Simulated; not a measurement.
## Charge state 0 of C_Si in Si3N4 (P6_3/m)

How does the lattice of Si3N4 (P6_3/m) respond to C_Si at charge 0, and which states lie at the filling edge? The model is a cell of 126 host atoms with 1 Si taken out and 1 C put in.

Program: an electronic-structure code. Level of theory: plane-wave PAW DFT, PBEsol; relaxation and single points of a defect supercell. Results are calculated unless marked as measured.

**1. The structure**

The cell holds 126 atoms: 53 Si, 72 N and 1 C. Its edges and angles: a = 13.206 Å, b = 13.206 Å, c = 8.731 Å, α = 90.0°, β = 90.0°, γ = 120.0°. It derives from Si3N4 (space group P6_3/m). Nearest the centre at fractional (0.353, 0.473, 0.583): C44 at 0.00 Å, N62 at 1.73 Å, N113 at 1.74 Å, N71 at 1.74 Å, N67 at 1.74 Å, Si86 at 2.91 Å, Si2 at 2.91 Å, Si56 at 3.00 Å.

Known beforehand: the electronic dielectric constant, (4.29, 4.29, 4.37), and the static one, (8.29, 8.29, 8.25), from a response run on this crystal (DFPT, PBEsol) at that run's own cell.

The cell's shortest repeat is 8.7 Å.

**2. Relaxing the atoms, PBEsol**

Random displacements of about 0.05 Å break the site symmetry at the start, so that the relaxation can reach a distorted minimum if there is one. Forces are taken at one point at (¼, ¼, ¼).

Input file q0.relax/input.yaml:

```yaml
crystal:
  lattice:
    - [11.43668588, 6.60297367, 0.0]
    - [-11.43668588, 6.60297367, 0.0]
    - [0.0, 0.0, 2.91025578]
  atoms:
    - { symbol: Si, position: [0.01950046, 0.80655545, 0.75] }
    - { symbol: Si, position: [0.3528338, 0.47322211, 0.75] }
    - { symbol: Si, position: [0.68616713, 0.13988878, 0.75] }
    - { symbol: Si, position: [0.21294502, 0.01950046, 0.25] }
    - { symbol: Si, position: [0.54627835, 0.68616713, 0.25] }
    - { symbol: Si, position: [0.87961168, 0.3528338, 0.25] }
    - { symbol: Si, position: [0.13988878, 0.45372165, 0.25] }
    - { symbol: Si, position: [0.47322211, 0.12038832, 0.25] }
    - { symbol: Si, position: [0.80655545, 0.78705498, 0.25] }
    - { symbol: Si, position: [0.19344455, 0.21294502, 0.75] }
    - { symbol: Si, position: [0.52677789, 0.87961168, 0.75] }
    - { symbol: Si, position: [0.86011122, 0.54627835, 0.75] }
    - { symbol: Si, position: [0.12038832, 0.6471662, 0.75] }
    - { symbol: Si, position: [0.45372165, 0.31383287, 0.75] }
    - { symbol: Si, position: [0.78705498, 0.98049954, 0.75] }
    - { symbol: Si, position: [0.31383287, 0.86011122, 0.25] }
    - { symbol: Si, position: [0.6471662, 0.52677789, 0.25] }
    - { symbol: Si, position: [0.98049954, 0.19344455, 0.25] }
    - { symbol: "N", position: [0.0, 0.66666667, 0.75] }
    - { symbol: "N", position: [0.33333333, 0.33333333, 0.75] }
    - { symbol: "N", position: [0.66666667, 0.0, 0.75] }
    - { symbol: "N", position: [0.0, 0.33333333, 0.25] }
    - { symbol: "N", position: [0.33333333, 0.0, 0.25] }
    - { symbol: "N", position: [0.66666667, 0.66666667, 0.25] }
    - { symbol: "N", position: [0.21345843, 0.45653274, 0.75] }
    - { symbol: "N", position: [0.54679176, 0.12319941, 0.75] }
    - { symbol: "N", position: [0.8801251, 0.78986608, 0.75] }
    - { symbol: "N", position: [0.09025902, 0.8801251, 0.25] }
    - { symbol: "N", position: [0.42359235, 0.54679176, 0.25] }
    - { symbol: "N", position: [0.75692569, 0.21345843, 0.25] }
    - { symbol: "N", position: [0.12319941, 0.57640765, 0.25] }
    - { symbol: "N", position: [0.45653274, 0.24307431, 0.25] }
    - { symbol: "N", position: [0.78986608, 0.90974098, 0.25] }
    - { symbol: "N", position: [0.21013392, 0.09025902, 0.75] }
    - { symbol: "N", position: [0.54346726, 0.75692569, 0.75] }
    - { symbol: "N", position: [0.87680059, 0.42359235, 0.75] }
    - { symbol: "N", position: [0.1198749, 0.21013392, 0.25] }
    - { symbol: "N", position: [0.45320824, 0.87680059, 0.25] }
    - { symbol: "N", position: [0.78654157, 0.54346726, 0.25] }
    - { symbol: "N", position: [0.24307431, 0.78654157, 0.75] }
    - { symbol: "N", position: [0.57640765, 0.45320824, 0.75] }
    - { symbol: "N", position: [0.90974098, 0.1198749, 0.75] }
  supercell: [1, 1, 3]
  defects: [{ substitution: { at: 43, symbol: C } }]
basis:
  ecutwfc: 420
  xc_grid: 2
hamiltonian:
  xc: pbesol
  pseudopotentials: { kind: paw, paw: { folder: soft_1 }, xc_functional: pbe }
kpoints:
  mp_grid: { grid: [1, 1, 1], shift: [0.25, 0.25, 0.25] }
scf:
  occupations: { method: fixed }
  max_iter: 80
output:
  forces: true
  charged_corrections: { epsilon: [4.29, 4.29, 4.37], static_epsilon: [8.29, 8.29, 8.25] }
relax:
  f_tol: 0.02
  max_steps: 80
  random_displacement: { amplitude: 0.05, seed: 345 }
checkpoint:
  write: "../q0.relax.run"
  compress: false
  write_wavefunctions: true
  write_every: 100000
```

The run is started by

```console
$ dft run input.yaml --threads 8 --pin off --max-ram 22609MiB --backend cpu --events-out ev --progress --plain --runs-dir out
```

Numbers of over 12 decimals in the logs are rounded to 6 here.

Output:

```text
[... repeated set-up lines and file paths are left out, and long positions are rounded to six places ...]
Engine: dft, aarch64-unknown-linux-gnu
Pseudopotentials: kind: paw
Pseudopotential: Si, paw, valence charge 4, recommended cutoff 420 eV (normal), soft_1/Si.paw
Pseudopotential: N, paw, valence charge 5, recommended cutoff 420 eV (normal), soft_1/N.paw
Pseudopotential: C, paw, valence charge 4, recommended cutoff 420 eV (normal), soft_1/C.paw
Functional definition: PBEsol
  exchange = pbesol_x
  correlation = pbesol_c
Crystal: 126 atoms, lattice volume = 1318.628 Å³
Basis set: ecut = 420 eV, 25805 PW (Γ), exchange–correlation on 180×180×120 points (8 copies of the dense FFT grid, shifted against one another)
Bands: 414, of which v1, the nominal top of the filled ones, is band 288 counted from 1 (287 counted from 0)
Symmetry: 1 space group operations
k-points: 1
Non-local potential: Si, projectors of the file, l = 0: 2, l = 1: 2, l = 2: 1
Non-local potential: N, projectors of the file, l = 0: 2, l = 1: 2, l = 2: 1
Non-local potential: C, projectors of the file, l = 0: 2, l = 1: 2, l = 2: 1
PAW form: soft (Blöchl's): semilocal exchange-correlation on the pseudo side does not see the compensation charge
PAW frozen core: Si, regenerated for the run's functional, and the local potential with it (the file was generated under x = pbe(κ = 0.804, μ = 0.219515), c = pbe(β = 0.066725))
PAW frozen core: N, regenerated for the run's functional, and the local potential with it (the file was generated under x = pbe(κ = 0.804, μ = 0.219515), c = pbe(β = 0.066725))
PAW frozen core: C, regenerated for the run's functional, and the local potential with it (the file was generated under x = pbe(κ = 0.804, μ = 0.219515), c = pbe(β = 0.066725))
PAW one-centre angular grid: Si, 110 points (default); XC on 64 Gauss nodes
PAW one-centre angular grid: N, 110 points (default); XC on 64 Gauss nodes
PAW one-centre angular grid: C, 110 points (default); XC on 64 Gauss nodes
Initial density: superposition of atomic densities (chi_scale 0.1, normalization cell, long waves kept (reshape's long-wave potential 0.21 eV rms))
Initial wavefunctions: pseudopotential atomic-orbital guess
Functional: x = pbesol(κ = 0.804, μ = 0.123457), c = pbesol(β = 0.046)
SCF iter   1: F=—  HF=-60674.142385 eV  |F-HF|=—  |Δ(HF+E_count)|=         —  Δρ=1.48e-1  dr2=3.07e2  ethr=3.10e-3  ⟨swp⟩=6.0  Hψ=1646  notcnv=0  defer=121
preconditioner: auto → Resta (q_TF=auto, 2.377 Å⁻¹)  ε∞=3.6  [insulator: Δε(μ)=4.616 eV  Ē_g=15.314 eV  n_scr=282 (ndim 8)  ℏωp=24.5 eV  f_vac=0.011  ε∞_Penn≈3.6]
SCF iter   2: F=—  HF=-60581.560052 eV  |F-HF|=—  |Δ(HF+E_count)|=    9.26e1  Δρ=4.92e-2  dr2=1.81e1  ethr=3.10e-3  ⟨swp⟩=4.0  Hψ=938  notcnv=0  defer=124
SCF iter   3: F=—  HF=-60578.189205 eV  |F-HF|=—  |Δ(HF+E_count)|=    3.37e0  Δρ=2.41e-2  dr2=4.29e0  ethr=3.10e-3  ⟨swp⟩=2.0  Hψ=297  notcnv=0  defer=123
SCF iter   4: F=—  HF=-60577.694682 eV  |F-HF|=—  |Δ(HF+E_count)|=   4.95e-1  Δρ=7.31e-3  dr2=8.07e-1  ethr=7.44e-4  ⟨swp⟩=4.0  Hψ=517  notcnv=0  defer=124
SCF iter   5: F=—  HF=-60577.536817 eV  |F-HF|=—  |Δ(HF+E_count)|=   1.58e-1  Δρ=1.70e-3  dr2=3.89e-2  ethr=1.40e-4  ⟨swp⟩=4.0  Hψ=644  notcnv=0  defer=124
SCF iter   6: F=—  HF=-60577.567766 eV  |F-HF|=—  |Δ(HF+E_count)|=   3.09e-2  Δρ=5.91e-4  dr2=5.72e-3  ethr=6.75e-6  ⟨swp⟩=3.0  Hψ=523  notcnv=0  defer=124
SCF iter   7: F=—  HF=-60577.568916 eV  |F-HF|=—  |Δ(HF+E_count)|=   1.15e-3  Δρ=2.56e-4  dr2=1.12e-3  ethr=9.93e-7  ⟨swp⟩=2.0  Hψ=632  notcnv=0  defer=124
SCF iter   8: F=—  HF=-60577.569820 eV  |F-HF|=—  |Δ(HF+E_count)|=   9.03e-4  Δρ=1.06e-4  dr2=1.94e-4  ethr=1.94e-7  ⟨swp⟩=2.0  Hψ=563  notcnv=0  defer=124
SCF iter   9: F=—  HF=-60577.570055 eV  |F-HF|=—  |Δ(HF+E_count)|=   2.35e-4  Δρ=4.33e-5  dr2=2.80e-5  ethr=3.37e-8  ⟨swp⟩=2.0  Hψ=580  notcnv=0  defer=124
SCF iter  10: F=-60577.570076 eV  HF=-60577.570076 eV  |F-HF|=6.22e-8  |Δ(HF+E_count)|=   2.15e-5  Δρ=1.97e-5  dr2=5.49e-6  ethr=1.74e-9  ⟨swp⟩=5.0  Hψ=1244  notcnv=0
SCF 1 converged in 10 iterations: F = -60577.570076 eV  dr2 = 5.49e-6
  greatest PAW one-centre occupation: 0.797 electrons in one spin orbital (limit 2), on the N atom at site 20 (counted from 0), in its partial waves of l = 0
relax step   1: F+E_penalty+E_count = -60577.57007602 eV  Δ(F+E_penalty+E_count) = +0.000e0 eV  max|allowed force component| = 4.080e0 eV/Å  Δτ_max = 0.0000 Å  (10 SCF iters, dr2 threshold 1.00e-5 eV, accepted)
[... the SCF cycles and remarks between the steps are left out from here to the last step ...]
relax step   2: F+E_penalty+E_count = -60581.97425177 eV  Δ(F+E_penalty+E_count) = -4.404e0 eV  max|allowed force component| = 2.587e0 eV/Å  Δτ_max = 0.1428 Å  (6 SCF iters, dr2 threshold 1.00e-4 eV, accepted)
relax step   3: F+E_penalty+E_count = -60584.13170558 eV  Δ(F+E_penalty+E_count) = -2.157e0 eV  max|allowed force component| = 4.852e-1 eV/Å  Δτ_max = 0.1258 Å  (6 SCF iters, dr2 threshold 1.00e-4 eV, accepted)
relax step   4: F+E_penalty+E_count = -60584.09069828 eV  Δ(F+E_penalty+E_count) = +4.101e-2 eV  max|allowed force component| = 6.059e-1 eV/Å  Δτ_max = 0.0678 Å  (6 SCF iters, dr2 threshold 1.47e-5 eV, rejected (line search))
relax step   5: F+E_penalty+E_count = -60584.21518693 eV  Δ(F+E_penalty+E_count) = -8.348e-2 eV  max|allowed force component| = 7.216e-2 eV/Å  Δτ_max = 0.0312 Å  (8 SCF iters, accepted)
relax step   6: F+E_penalty+E_count = -60584.21706431 eV  Δ(F+E_penalty+E_count) = -1.877e-3 eV  max|allowed force component| = 3.025e-2 eV/Å  Δτ_max = 0.0056 Å  (6 SCF iters, accepted)
SCF iter   1: F=—  HF=-60584.217977 eV  |F-HF|=—  |Δ(HF+E_count)|=         —  Δρ=9.47e-5  dr2=1.10e-4  ethr=1.75e-7  ⟨swp⟩=4.0  Hψ=792  notcnv=0  defer=124
SCF iter   2: F=—  HF=-60584.217949 eV  |F-HF|=—  |Δ(HF+E_count)|=   2.77e-5  Δρ=4.85e-5  dr2=2.55e-5  ethr=1.91e-8  ⟨swp⟩=3.0  Hψ=711  notcnv=0  defer=121
SCF iter   3: F=—  HF=-60584.217172 eV  |F-HF|=—  |Δ(HF+E_count)|=   7.77e-4  Δρ=1.25e-5  dr2=1.70e-6  ethr=4.43e-9  ⟨swp⟩=2.0  Hψ=581  notcnv=0  defer=121
SCF iter   4: F=—  HF=-60584.217171 eV  |F-HF|=—  |Δ(HF+E_count)|=   3.62e-7  Δρ=3.46e-6  dr2=1.40e-7  ethr=2.95e-10  ⟨swp⟩=2.0  Hψ=581  notcnv=0  defer=121
SCF iter   5: F=-60584.217171 eV  HF=-60584.217171 eV  |F-HF|=1.72e-9  |Δ(HF+E_count)|=   3.03e-9  Δρ=8.04e-7  dr2=1.07e-8  ethr=1.74e-11  ⟨swp⟩=4.0  Hψ=1139  notcnv=0
SCF 7 converged in 5 iterations: F = -60584.217171 eV  dr2 = 1.07e-8
relax step   7: F+E_penalty+E_count = -60584.21717149 eV  Δ(F+E_penalty+E_count) = -1.072e-4 eV  max|allowed force component| = 6.359e-3 eV/Å  Δτ_max = 0.0018 Å  (5 SCF iters, accepted)
NSCF: frozen V_eff on 1 k-points
the band table was solved once a step of the walk had ended and its energy, with any forces and stress, was formed, with the checks that follow a solve (2206 applications of the Hamiltonian). They found nothing against the state; [...]
SCF converged after 5 iterations
Free energy (F): -60584.217171 eV
Harris-Foulkes:  -60584.217171 eV  (|F-HF|=1.72e-9)
Internal energy: -60584.217171 eV  (E = F + TS)
E sigma→0 (E₀):  -60584.217171 eV
Fermi energy:    7.871714 eV
--- Per-component energies (eV) ---
  E_band       = 441.143784
  E_kinetic    = 11960.909044
  E_local      = -18372.354746  (includes V_loc(G=0)·N_el)
  E_nonlocal   = 3666.026341
  E_hartree    = 6456.152259
  E_xc         = -7353.024300
  E_vxc        = -8126.588095  (∫ρ·V_xc dr)
  E_paw        = -35388.829874  (= ΣΔE_a)
  E_vpaw       = -1599.218290  (= ΣTr[D̂ρ^β])
  E_aug_tail   = 0.064138  (compensation charges beyond the density's cutoff)
  E_ewald      = -21556.876965
  E_core_change = 3.716932  (= ΣΔE_core)
  E_smearing   = -0.000000  (= −TS)
  E_closure    = 0.000000  (closes the sum)
  Σ components = -60584.217171   (vs F -60584.217171, Δ=0.00e0)
--- Forces (eV/Å), atoms counted from 1 ---
  atom   1  Si    -0.00035936    -0.00082595    -0.00033326
  atom   2  Si    -0.00018300     0.00205324    -0.00176606
  [... 41 atoms left out ...]
  atom  44  C     -0.00458690    -0.00635870    -0.00289231
  [... 2 atoms left out ...]
  atom  47  Si    -0.00026275     0.00279336    -0.00229000
  [... 4 atoms left out ...]
  atom  52  Si     0.00001909    -0.00401882    -0.00028381
  [... 3 atoms left out ...]
  atom  56  Si     0.00083565     0.00154821     0.00007991
  [... 5 atoms left out ...]
  atom  62  N     -0.00238926     0.00092427     0.00035986
  [... 4 atoms left out ...]
  atom  67  N      0.00362749     0.00092856    -0.00046510
  [... 3 atoms left out ...]
  atom  71  N      0.00016516    -0.00004444     0.00308158
  [... 14 atoms left out ...]
  atom  86  Si     0.00004349     0.00221370     0.00210870
  [... 26 atoms left out ...]
  atom 113  N      0.00150880     0.00039232     0.00107631
  [... 13 atoms left out ...]
  max |Σ_I F_I| component: 6.02e-5 eV/Å
--- Band table (eV) ---
  k-point 0: bands = ["-10.5866", "-9.8106", "-9.6840", "-9.5321", [... 406 left out ...] "17.0324", "17.0563", "17.0881", "17.1057"]
--- Relaxed structure (7 steps of the walk, 6 accepted, 0 SCFs on fresh bases) ---
  F+E_penalty+E_count = -60584.21717149 eV   max|allowed force component| = 6.359e-3 eV/Å
  atoms:
    - { symbol: Si, position: [0.019165, 0.806807, 0.251129] }
    - { symbol: Si, position: [0.351490, 0.470188, 0.256079] }
    [... 41 atoms left out ...]
    - { symbol: C, position: [0.349321, 0.470968, 0.583518] }
    [... 2 atoms left out ...]
    - { symbol: Si, position: [0.538361, 0.678778, 0.422328] }
    [... 4 atoms left out ...]
    - { symbol: Si, position: [0.196519, 0.222290, 0.583507] }
    [... 3 atoms left out ...]
    - { symbol: Si, position: [0.451657, 0.319520, 0.583503] }
    [... 5 atoms left out ...]
    - { symbol: N, position: [0.335229, 0.350100, 0.583521] }
    [... 4 atoms left out ...]
    - { symbol: N, position: [0.226546, 0.455949, 0.583502] }
    [... 3 atoms left out ...]
    - { symbol: N, position: [0.413488, 0.536978, 0.436948] }
    [... 14 atoms left out ...]
    - { symbol: Si, position: [0.351489, 0.470191, 0.910926] }
    [... 26 atoms left out ...]
    - { symbol: N, position: [0.413479, 0.536982, 0.730040] }
    [... 13 atoms left out ...]
```

Wall time 1.9 min (8 threads of Arm Neoverse V2, shared host); peak memory 3.1 GiB.

The steps of the relaxation:

```csv
step,energy less that of the first step (eV),largest force component (eV/Å)
1,0.0000,4.0802
2,-4.4042,2.5869
3,-6.5616,0.4852
4,-6.5206,0.6059
5,-6.6451,0.0722
6,-6.6470,0.0302
7,-6.6471,0.0064
```

Relaxation step 4 was tried and not accepted.

The atoms that moved most (Å, from the sites as typed, ahead of the random displacement, the mean shift of all atoms taken out):

```csv
atom,dx,dy,dz,length
N113,-0.001,-0.128,-0.176,0.217
N71,-0.001,-0.128,0.176,0.217
N62,-0.168,0.127,0.000,0.211
N67,0.159,0.086,0.000,0.181
Si52,-0.070,0.086,0.000,0.110
Si89,-0.004,-0.097,-0.048,0.108
Si47,-0.004,-0.097,0.048,0.108
N119,0.001,-0.101,-0.023,0.104
```

The largest force component ends at 0.0064 eV/Å, within the tolerance of 0.02 eV/Å. The energy fell by 6.65 eV, counted from the randomly displaced start.

Neighbours of C44 at the end:

```csv
atom,distance (Å)
N62,1.512
N67,1.532
N113,1.541
N71,1.542
Si86,2.859
Si2,2.859
Si52,2.869
Si56,2.920
Si91,2.957
Si49,2.957
```

(Part 1 of 2 ends here.)

[Logs are printed without paths, hosts, clocks, repeated set-up lines and the standing remarks that a program may print on its own settings, such as how far it seeks lower states.]

[Hosts, paths, dates, database ids (printed as entryN), source tags and the programs' standing remarks are cut or masked in the printed files.]

[A defect's name tells the site on which it was built; relaxed atoms can leave that site.]

[For some hosts the program warned that the k-mesh of the response run may be too coarse for force constants and the static dielectric constant; such warnings are not shown here.]
